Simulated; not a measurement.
# Angle-resolved view of the (100) face of CsCl-type VRu (slab V3Ru4), part 2 of 4

Wanted: the bands by layer, the work function or ionisation potential, and valence spectra of the (100) face of CsCl-type VRu (slab V3Ru4).

DFT, PBEsol, plane-wave PAW, default files, scalar-relativistic (the session's first sound run).

So far. Step 2 (The crystal that the slab is cut from): At this lattice the functional leaves a pressure of -5.0 GPa, which narrows the bands against the functional's own equilibrium. The starting moments died away, so the state found is non-magnetic.

### 3. Relaxing the atoms

System of this step: V3Ru4. The cell holds 7 atoms: 4 Ru and 3 V. Cell: a = 2.990 Å, b = 2.990 Å, c = 22.970 Å, α = 90.0°, β = 90.0°, γ = 90.0°. It derives from VRu. How the cell was made: not stoichiometric; both faces alike. Regions: L1, 1 atom (1 Ru); L2, 1 atom (1 V); L3, 1 atom (1 Ru); mid, 1 atom (1 V); rest, 3 atoms (2 Ru and 1 V). Vacuum lies along c.

Levels and vacuum steps follow bond lengths, so the atoms are relaxed first. 3 atoms are held to stand for the bulk.

input.yaml reads:

```yaml
crystal:
  lattice:
    - [2.99, 0.0, 0.0]
    - [0.0, 2.99, 0.0]
    - [0.0, 0.0, 22.97]
  atoms:
    - { symbol: Ru, position: [1.0, 1.0, 0.69525468], spin: 1.0 }
    - { symbol: V, position: [0.5, 0.5, 0.630169787], spin: 2.0 }
    - { symbol: Ru, position: [1.0, 1.0, 0.565084893], spin: 1.0 }
    - { symbol: V, position: [0.5, 0.5, 0.5], spin: 2.0 }
    - { symbol: Ru, position: [1.0, 1.0, 0.434915107], spin: 1.0 }
    - { symbol: V, position: [0.5, 0.5, 0.369830213], spin: 2.0 }
    - { symbol: Ru, position: [1.0, 1.0, 0.30474532], spin: 1.0 }
magnetization:
  spin_polarized: true
kpoints:
  mp_grid: { grid: [10, 10, 1] }
scf:
  occupations: { method: fermi_dirac, width: 0.05 }
  n_extra_bands: 8
hamiltonian:
  xc: pbesol
  pseudopotentials: { kind: paw }
output:
  forces: true
  write_potential: true
  volumetric_format: []
relax:
  f_tol: 0.03
  max_steps: 45
  constraints: [{ sites: [2, 3, 4] }]
```

Launch:

```sh
$ dft run input.yaml --threads 4 --pin off --max-ram 14336MiB --backend cpu --events-out ev --progress --plain --runs-dir out
```

Numbers of over 12 decimals in the logs are rounded to 6 here.

The log of the run:

```text
[...]
Crystal: 7 atoms, lattice volume = 205.354 Å³
Basis set: ecut = 420 eV, 3873 PW (Γ), exchange–correlation on 40×40×320 points (8 copies of the dense FFT grid, shifted against one another)
Bands: 60, of which v1, the nominal top of the filled ones, is band 52 counted from 1 (51 counted from 0)
Symmetry: 16 space group operations
[...]
k-points: 21 of 100
[...]
Starting moments: Σ|m| = 10 μB on 7 of 7 sites
[...]
SCF iter   1: F=—  HF=-31918.098696 eV  |F-HF|=—  |Δ(HF+E_count)|=         —  Δρ=6.72e-2 (↑6.72e-2 ↓4.46e-2)  dr2=5.62e1  dr2_m=2.50e0  M=4.071 μB ∫|m|=4.137 μB  β_m=0.30  ethr=3.10e-3  ⟨swp⟩=7.8  Hψ=11733  notcnv=0
[...]
spin=Collinear: LDOS preconditioning applied to the charge; magnetization (m = ρ↑ − ρ↓) channel mixes plain (no charge-response kernel on spin).
SCF iter   2: F=—  HF=-31917.332943 eV  |F-HF|=—  |Δ(HF+E_count)|=   7.66e-1  Δρ=4.00e-2 (↑4.00e-2 ↓2.73e-2)  dr2=2.13e0  dr2_m=1.68e0  M=3.795 μB ∫|m|=3.819 μB  β_m=0.37  ethr=3.10e-3  ⟨swp⟩=3.1  Hψ=5822  notcnv=0  defer=47
[...]
SCF iter  19: F=-31919.675055 eV  HF=-31919.675055 eV  |F-HF|=1.54e-7  |Δ(HF+E_count)|=   3.43e-8  Δρ=5.17e-6 (↑3.31e-6 ↓5.17e-6)  dr2=1.83e-7  dr2_m=1.50e-8  M=0.001 μB ∫|m|=0.002 μB  ethr=3.69e-10  ⟨swp⟩=10.9  Hψ=19402  notcnv=0
[...]
SCF 1 converged in 19 iterations: F = -31919.675055 eV  dr2 = 1.83e-7
[...]
relax step   1: F+E_penalty+E_count = -31919.67505461 eV  Δ(F+E_penalty+E_count) = +0.000e0 eV  max|allowed force component| = 2.560e0 eV/Å  Δτ_max = 0.0000 Å  (19 SCF iters, dr2 threshold 2.25e-5 eV, accepted)
[...]
Starting moments: Σ|m| = 10 μB on 7 of 7 sites; this step starts from the density that it was given
[...]
iter 1 solved again at ethr=1.44e-3 eV; its pass at ethr=3.10e-3 eV (dr2=1.48e0 eV) is discarded
[...]
SCF iter   9: F=-31920.541898 eV  HF=-31920.541899 eV  |F-HF|=7.60e-7  |Δ(HF+E_count)|=   1.36e-7  Δρ=9.47e-6 (↑7.55e-6 ↓9.47e-6)  dr2=9.26e-7  dr2_m=5.78e-8  M=-0.002 μB ∫|m|=0.003 μB  ethr=3.03e-9  ⟨swp⟩=10.0  Hψ=21653  notcnv=0
the starting moments were not kept: the SCF closed with an absolute magnetisation of 2.6e-3 μB, where they sum to 10 μB in size (7 sites). That is at most 0.1 of that sum. Measured as dr2_m measures the in/out step, that magnetisation stands 3.0e-6 eV from none, at or under the dr2_threshold of 1.0e-4 eV: it is no larger than a step whose dr2_m would equal this threshold.
SCF 2 converged in 9 iterations: F = -31920.541898 eV  dr2 = 9.26e-7
relax step   2: F+E_penalty+E_count = -31920.54189803 eV  Δ(F+E_penalty+E_count) = -8.668e-1 eV  max|allowed force component| = 6.010e-1 eV/Å  Δτ_max = 0.1947 Å  (9 SCF iters, dr2 threshold 1.00e-4 eV, accepted)
SCF iter   1: F=—  HF=-31920.556481 eV  |F-HF|=—  |Δ(HF+E_count)|=         —  Δρ=3.90e-3 (↑3.90e-3 ↓3.38e-3)  dr2=9.83e-2  dr2_m=1.43e-2  M=-0.013 μB ∫|m|=0.038 μB  β_m=0.30  ethr=8.22e-4  ⟨swp⟩=3.5  Hψ=5257  notcnv=0
[...]
SCF iter   8: F=-31920.574542 eV  HF=-31920.574543 eV  |F-HF|=1.76e-7  |Δ(HF+E_count)|=   1.12e-7  Δρ=5.44e-6 (↑5.01e-6 ↓5.44e-6)  dr2=2.99e-7  dr2_m=1.48e-8  M=-0.003 μB ∫|m|=0.003 μB  ethr=6.24e-10  ⟨swp⟩=9.1  Hψ=20691  notcnv=0
[...]
SCF 3 converged in 8 iterations: F = -31920.574542 eV  dr2 = 2.99e-7
relax step   3: F+E_penalty+E_count = -31920.57454244 eV  Δ(F+E_penalty+E_count) = -3.264e-2 eV  max|allowed force component| = 7.071e-2 eV/Å  Δτ_max = 0.0464 Å  (8 SCF iters, dr2 threshold 2.26e-5 eV, accepted)
SCF iter   1: F=—  HF=-31920.574294 eV  |F-HF|=—  |Δ(HF+E_count)|=         —  Δρ=4.67e-4 (↑4.67e-4 ↓4.01e-4)  dr2=1.27e-3  dr2_m=1.54e-4  M=-0.001 μB ∫|m|=0.006 μB  β_m=0.65  ethr=2.12e-5  ⟨swp⟩=2.0  Hψ=4315  notcnv=0
[...]
SCF iter  12: F=-31920.574959 eV  HF=-31920.574959 eV  |F-HF|=2.55e-11  |Δ(HF+E_count)|=  1.89e-10  Δρ=1.80e-7 (↑1.06e-7 ↓1.80e-7)  dr2=1.86e-10  dr2_m=6.99e-12  M=-0.000 μB ∫|m|=0.000 μB  ethr=1.04e-11  ⟨swp⟩=6.9  Hψ=15980  notcnv=0
[...]
SCF 4 converged in 12 iterations: F = -31920.574959 eV  dr2 = 1.86e-10
relax step   4: F+E_penalty+E_count = -31920.57495948 eV  Δ(F+E_penalty+E_count) = -4.170e-4 eV  max|allowed force component| = 1.551e-2 eV/Å  Δτ_max = 0.0074 Å  (12 SCF iters, accepted)
NSCF: frozen V_eff on 21 k-points
the band table was solved once a step of the walk had ended and its energy, with any forces and stress, was formed, with the checks that follow a solve (10432 applications of the Hamiltonian). They found nothing against the state; the energy, forces and stress were not computed again (output.eigenvalues in the input reference)
WARN: The output density's exchange-correlation potential varies sharply where the density is thin. Do not read a vacuum level from v_tot or v_xc, or from such a field of the output density. On a cell that repeats whose density bears no net charge and no dipole along the vacuum's axis use v_es (v_loc + v_h of the components); under efield.dipole_correction with no amplitude use v_es + v_field, which holds any externa [...]
SCF converged after 12 iterations
Magnetization: -0.0000 μB (51.5000 up, 51.5000 down)
Absolute magnetization: 0.0000 μB (∫|ρ↑−ρ↓|, with the PAW one-centre terms)
[...]
Per-site moments (μB) at R_I (Å): [(-3.085074941601934e-7, 0.999250), (-2.26326052942441e-6, 0.999250), (4.16905575123994e-7, 1.068134), (-2.3257989582192463e-5, 1.068134), (4.1690557529300615e-7, 1.068134), (-2.2632605293549333e-6, 0.999250), (-3.0850749433854913e-7, 0.999250)]
Free energy (F): -31920.574959 eV
[...]
Internal energy: -31920.508891 eV  (E = F + TS)
E sigma→0 (E₀):  -31920.541925 eV
Entropy (-TS):   -0.066068 eV (-9.438 meV/atom)
Fermi energy:    7.408183 eV
[...]
--- Forces (eV/Å), atoms counted from 1 ---
  atom   1  Ru     0.00000000     0.00000000    -0.01550573
  atom   2  V      0.00000000     0.00000000    -0.00142231
  atom   3  Ru    -0.00000000     0.00000000    -0.30786603
  atom   4  V      0.00000000     0.00000000     0.00000000
  atom   5  Ru     0.00000000     0.00000000     0.30786603
  atom   6  V      0.00000000     0.00000000     0.00142231
  atom   7  Ru     0.00000000     0.00000000     0.01550573
  max |Σ_I F_I| component: 3.64e-17 eV/Å
--- Band table (eV; the first three rows and the last of 42) ---
  k-point 0 ↑: bands = [... 48 lower, 6.0494, 6.0920, 6.5874, 6.7010, 6.8150, 6.8248, 7.3628, 7.3628, ... 4 higher]
  k-point 1 ↑: bands = [... 48 lower, 5.9137, 6.2061, 6.2865, 6.8483, 7.0534, 7.1290, 7.3812, 7.8407, ... 4 higher]
  k-point 2 ↑: bands = [... 48 lower, 5.9404, 6.0702, 6.3321, 7.2590, 7.4832, 7.4874, 7.6058, 7.7393, ... 4 higher]
  k-point 20 ↓: bands = [... 48 lower, 7.2660, 7.7025, 7.7484, 7.9000, 7.9042, 8.1478, 8.1485, 8.3394, ... 4 higher]
--- Relaxed structure (4 steps of the walk, 4 accepted, 0 SCFs on fresh bases) ---
  F+E_penalty+E_count = -31920.57495948 eV   max|allowed force component| = 1.551e-2 eV/Å
  atoms:
    - { symbol: Ru, position: [1.0, 1.0, 0.685078] }
    - { symbol: V, position: [0.5, 0.5, 0.633602] }
    - { symbol: Ru, position: [1.0, 1.0, 0.565084893] }
    - { symbol: V, position: [0.5, 0.5, 0.500000] }
    - { symbol: Ru, position: [1.0, 1.0, 0.434915] }
    - { symbol: V, position: [0.5, 0.5, 0.366398] }
    - { symbol: Ru, position: [1.0, 1.0, 0.314922] }
```

It took 67 s on 4 threads of Arm Neoverse V1, shared host; peak memory 0.86 GiB; 4.4 min of CPU time.

Step by step:

```
step  energy less that of the first step (eV)  largest force component (eV/Å)
   1                                   0.0000                          2.5601
   2                                  -0.8668                          0.6010
   3                                  -0.8995                          0.0707
   4                                  -0.8999                          0.0155
```

Forces are held to the 16 operations that the run works with; a distortion that breaks them can't arise in this run.

The atoms that moved most (Å):

```
atom     dx     dy      dz  length
 Ru1  0.000  0.000  -0.234   0.234
 Ru7  0.000  0.000   0.234   0.234
  V6  0.000  0.000  -0.079   0.079
  V2  0.000  0.000   0.079   0.079
```

The relaxed structure:

```cif
data_structure
_symmetry_space_group_name_H-M 'P 1'
_symmetry_Int_Tables_number 1
_cell_length_a 2.9900
_cell_length_b 2.9900
_cell_length_c 22.9700
_cell_angle_alpha 90.000
_cell_angle_beta 90.000
_cell_angle_gamma 90.000
_cell_volume 205.35
loop_
_atom_site_label
_atom_site_type_symbol
_atom_site_fract_x
_atom_site_fract_y
_atom_site_fract_z
_atom_site_occupancy
Ru1 Ru 0.00000 0.00000 0.68508 1
V2 V 0.50000 0.50000 0.63360 1
Ru3 Ru 0.00000 0.00000 0.56508 1
V4 V 0.50000 0.50000 0.50000 1
Ru5 Ru 0.00000 0.00000 0.43492 1
V6 V 0.50000 0.50000 0.36640 1
Ru7 Ru 0.00000 0.00000 0.31492 1
```

This step gave:

```
free energy               : -31920.5750 eV
energy at zero smearing   : -31920.5419 eV
smearing term TS          : 0.06607 eV
Fermi energy              : 7.408 eV
symmetry operations       : 16
work function, upper face : 4.277 eV
work function, lower face : 4.277 eV
```

The relaxation ends 129 meV an atom lower, with a largest force component of 0.016 eV/Å on the free atoms. No moment survives the cycle: this start ends non-magnetic.

### 4. Bands by layer

The main run: bands along the zone's path, each state's share in the top and middle regions, the DOS and the planar potential.

input.yaml reads:

```yaml
crystal:
  lattice:
    - [2.99, 0.0, 0.0]
    - [0.0, 2.99, 0.0]
    - [0.0, 0.0, 22.97]
  atoms:
    - { symbol: Ru, position: [1.0, 1.0, 0.6850779856], spin: 1.0 }
    - { symbol: V, position: [0.5, 0.5, 0.6336016825], spin: 2.0 }
    - { symbol: Ru, position: [1.0, 1.0, 0.565084893], spin: 1.0 }
    - { symbol: V, position: [0.5, 0.5, 0.5], spin: 2.0 }
    - { symbol: Ru, position: [1.0, 1.0, 0.434915107], spin: 1.0 }
    - { symbol: V, position: [0.5, 0.5, 0.3663983175], spin: 2.0 }
    - { symbol: Ru, position: [1.0, 1.0, 0.3149220144], spin: 1.0 }
magnetization:
  spin_polarized: true
kpoints:
  mp_grid: { grid: [12, 12, 1] }
scf:
  occupations: { method: fermi_dirac, width: 0.05 }
  n_extra_bands: 8
hamiltonian:
  xc: pbesol
  pseudopotentials: { kind: paw }
output:
  forces: true
  write_potential: true
  volumetric_format: []
  dos:
    projected: true
    de: 0.05
    e_range: [-30, 12]
    method: { smearing: { sigma: 0.15, scheme: gaussian } }
  eigenstates:
    kpoints:
      - [0.5, 0.5, 0.0]
      - [0.475, 0.475, 0.0]
      - [0.45, 0.45, 0.0]
      - [0.425, 0.425, 0.0]
      - [0.4, 0.4, 0.0]
      - [0.375, 0.375, 0.0]
      # [... 40 more points ...]
      - [0.5, 0.42857143, 0.0]
      - [0.5, 0.46428571, 0.0]
    e_range: [-8.0, 4.0]
    unfold:
      supercell_matrix: [[1, 0, 0], [0, 1, 0], [0, 0, 1]]
      layers:
        axis: 3
        edges: [0.140782, 0.400657, 0.414264, 0.585736, 0.599342, 0.859218]
```

The log of the run:

```text
[...]
Crystal: 7 atoms, lattice volume = 205.354 Å³
Basis set: ecut = 420 eV, 3873 PW (Γ), exchange–correlation on 40×40×320 points (8 copies of the dense FFT grid, shifted against one another)
Bands: 60, of which v1, the nominal top of the filled ones, is band 52 counted from 1 (51 counted from 0)
Symmetry: 16 space group operations
[...]
k-points: 28 of 144
[...]
Starting moments: Σ|m| = 10 μB on 7 of 7 sites
[...]
SCF iter   1: F=—  HF=-31927.095180 eV  |F-HF|=—  |Δ(HF+E_count)|=         —  Δρ=8.58e-2 (↑8.58e-2 ↓5.74e-2)  dr2=3.69e1  dr2_m=6.57e0  M=0.852 μB ∫|m|=1.853 μB  β_m=0.30  ethr=3.10e-3  ⟨swp⟩=8.2  Hψ=16641  notcnv=0
[...]
SCF iter  17: F=-31920.564458 eV  HF=-31920.564458 eV  |F-HF|=1.90e-9  |Δ(HF+E_count)|=  1.78e-10  Δρ=4.14e-7 (↑4.14e-7 ↓3.32e-7)  dr2=2.44e-9  dr2_m=3.10e-11  M=-0.000 μB ∫|m|=0.000 μB  ethr=8.51e-12  ⟨swp⟩=9.1  Hψ=24097  notcnv=0
SCF 1 converged in 17 iterations: F = -31920.564458 eV  dr2 = 2.44e-9
[...]
SCF converged after 17 iterations
Magnetization: -0.0000 μB (51.5000 up, 51.5000 down)
Absolute magnetization: 0.0000 μB (∫|ρ↑−ρ↓|, with the PAW one-centre terms)
[...]
Per-site moments (μB) at R_I (Å): [(-2.020658741321499e-6, 0.999250), (1.9832266553685806e-6, 0.999250), (-2.9982861855443287e-6, 1.068134), (5.746282488815457e-6, 1.068134), (-2.998286185448646e-6, 1.068134), (1.9832266553399378e-6, 0.999250), (-2.020658741343707e-6, 0.999250)]
Free energy (F): -31920.564458 eV
[...]
Internal energy: -31920.500349 eV  (E = F + TS)
E sigma→0 (E₀):  -31920.532403 eV
Entropy (-TS):   -0.064109 eV (-9.158 meV/atom)
Fermi energy:    7.407345 eV
[...]
--- Forces (eV/Å), atoms counted from 1 ---
  atom   1  Ru    -0.00000000    -0.00000000    -0.11137589
  atom   2  V      0.00000000     0.00000000     0.08760519
  atom   3  Ru    -0.00000000     0.00000000    -0.32492580
  atom   4  V      0.00000000     0.00000000     0.00000000
  atom   5  Ru    -0.00000000     0.00000000     0.32492580
  atom   6  V      0.00000000     0.00000000    -0.08760519
  atom   7  Ru     0.00000000    -0.00000000     0.11137589
  max |Σ_I F_I| component: 4.04e-28 eV/Å
--- Band table (eV; the first three rows and the last of 56) ---
  k-point 0 ↑: bands = [... 48 lower, 6.0695, 6.1025, 6.5916, 6.7093, 6.8295, 6.8393, 7.3653, 7.3653, ... 4 higher]
  k-point 1 ↑: bands = [... 48 lower, 5.9660, 6.2637, 6.2831, 6.7846, 7.0003, 7.0645, 7.3754, 7.8603, ... 4 higher]
  k-point 2 ↑: bands = [... 48 lower, 5.9637, 6.0532, 6.3610, 7.1413, 7.3849, 7.4335, 7.4829, 7.7128, ... 4 higher]
  k-point 27 ↓: bands = [... 48 lower, 7.2863, 7.7068, 7.7527, 7.9027, 7.9113, 8.1753, 8.1759, 8.3458, ... 4 higher]
```

Run time: 41 s. Hardware: 4 threads; peak memory 0.98 GiB; 2.6 min of CPU time.

This step gave:

| Quantity | Value |
| --- | --- |
| free energy | -31920.5645 eV |
| energy at zero smearing | -31920.5324 eV |
| smearing term TS | 0.06411 eV |
| Fermi energy | 7.407 eV |
| zero of energy | Fermi level |
| share of occupied states in no projected shell | 0.016 of the occupied states in the window |
| DOS at the Fermi level | 7.766 states/eV/cell |
| work function, upper face | 4.265 eV |
| work function, lower face | 4.265 eV |

A(k,E), total, spin up over k along the path and E. Zero: Fermi level.

Values in eV⁻¹, 12 rows by 16 columns, each cell a mean:
```
6.7 5.7 6.2 6.4 6.3 5.4 4.4 5.1 6.1 4.7 4.2 5.5 6.3 7.5 7.9 6.8
3.2 3.6 1.0 1.3 2.4 4.3 4.5 4.4 3.0 2.6 3.6 2.9 2.7 2.8 2.0 3.1
2.6 2.7 2.9 1.5 2.4 4.0 6.3 4.9 3.1 3.1 3.1 3.2 3.4 2.8 3.1 2.6
2.6 2.9 3.4 4.7 5.5 5.9 5.2 5.8 5.5 5.0 4.1 3.7 3.9 3.4 3.0 2.5
3.7 6.1 6.8 4.8 4.3 5.2 5.3 5.4 5.6 6.2 4.8 3.8 2.0 3.6 5.0 3.8
4.2 3.8 6.1 7.1 4.9 1.9 0.9 1.4 4.1 4.2 4.7 5.0 5.8 5.9 4.3 4.2
5.9 5.8 5.9 6.7 4.8 3.3 2.8 2.8 2.0 2.7 4.1 5.2 6.9 6.5 6.0 5.9
3.9 4.1 4.3 4.0 4.8 3.8 3.3 3.6 4.3 4.7 3.7 3.0 3.3 4.2 4.0 3.9
2.6 2.5 1.8 1.8 2.4 4.3 4.5 4.5 4.0 3.2 3.8 3.7 3.1 2.2 2.6 2.6
0.6 0.4 0.3 1.0 1.3 1.2 1.5 1.3 1.5 1.9 1.4 1.3 0.7 0.3 0.4 0.6
0.2 0.1 0.1 0.2 1.0 1.1 1.3 1.2 1.1 0.5 0.2 0.2 0.2 0.1 0.1 0.2
0.1 0.1 0.1 0.1 0.3 1.1 1.1 1.2 0.6 0.1 0.1 0.1 0.1 0.1 0.1 0.1
```
Columns: k along the path (Å⁻¹) from 0 to 3.59; rows upwards: E (eV) from -7.7 to 0.667.

A(k,E), total, spin dn over k along the path and E. Zero: Fermi level.

Ten even steps from '_' (0.1 eV⁻¹) to '@' (9.2 eV⁻¹), each cell a mean:
```
%%%%%%@@@@######****##**==********======++++++**%%@@@@@@%%%%
++++::::--==++****++--========**##**==--++++******####++++++
--====..__......::++++==--==++==::::------::::::==--....==--
::..==--________....::++**++--......::====--::::......::::::
----..==--......::::--++++++==----------::::--------::==----
..::::::++==--==++##@@@@%%%%##**==--==------++++::--++::::..
--::--::::==++++**++++======********==++----==----==::--::--
::--==++++======--====**%%##++++****##++++==----------::::::
--==**%%%%**++==++++**++--==**++**##++======....::==++**==--
####****%%%%##****++::..__..::==**++==------++----++****####
::::::--==##%%**==::..______..------++********##%%**==::::::
++++++++++##%%**==------------::..::--==++++**@@@@##****++++
%%####****++**++++==--::::::::::::::--==++++**++==******##%%
==============++========--========++++++==--::::==----======
::--------------**++==------==++**++--::....::====++++----::
::----::::....::::==++++==++++++==--::==++++==--::::::----::
::....____..........::--==--::....::==--::::::..______....::
______________......____..____........__....________________
______________......................________________________
________________....__......____..__________________________
__________________....______....____________________________
____________________..........______________________________
```
Columns: k along the path (Å⁻¹) from 0 to 3.59; rows upwards: E (eV) from -7.7 to 0.667.

A(k,E), top over k along the path and E. Zero: Fermi level.

Ten even steps from '0' (0.04 eV⁻¹) to '9' (6.72 eV⁻¹), each cell a mean:
```
555665444565355454344445666655
342134455433333554323444467543
455101112454335311112112431144
114300000124652100122211110221
221531011124443221221122222322
011265345799997532312233224110
111125666544345654332222332111
122443332223433345544322222211
445665422332123345534311134544
987666544310001343333343355789
222345553100001232345557853222
455545554222222212223346766554
444444444432222121234454234444
222222233333333334543321222222
111112223332222343211112322111
111111111244444322123322111111
000000011012221111221111000000
000000001100000111000000000000
000000000011011100000000000000
000000000001110000000000000000
000000000000000000000000000000
000000000000000000000000000000
```
Columns: k along the path (Å⁻¹) from 0 to 3.59; rows upwards: E (eV) from -7.7 to 0.667.

[end of part 2 of 4]

[Logs are printed without paths, hosts, clocks, repeated set-up lines and the standing remarks that a program may print on its own settings, such as how far it seeks lower states.]

[Hosts, paths, dates, database ids (printed as entryN), source tags and the programs' standing remarks are cut or masked in the printed files.]

[Maps of the electrostatic potential energy from the program leave out the sawtooth potential of an applied field or a dipole correction, so their vacuum need not be flat; work functions include it.]
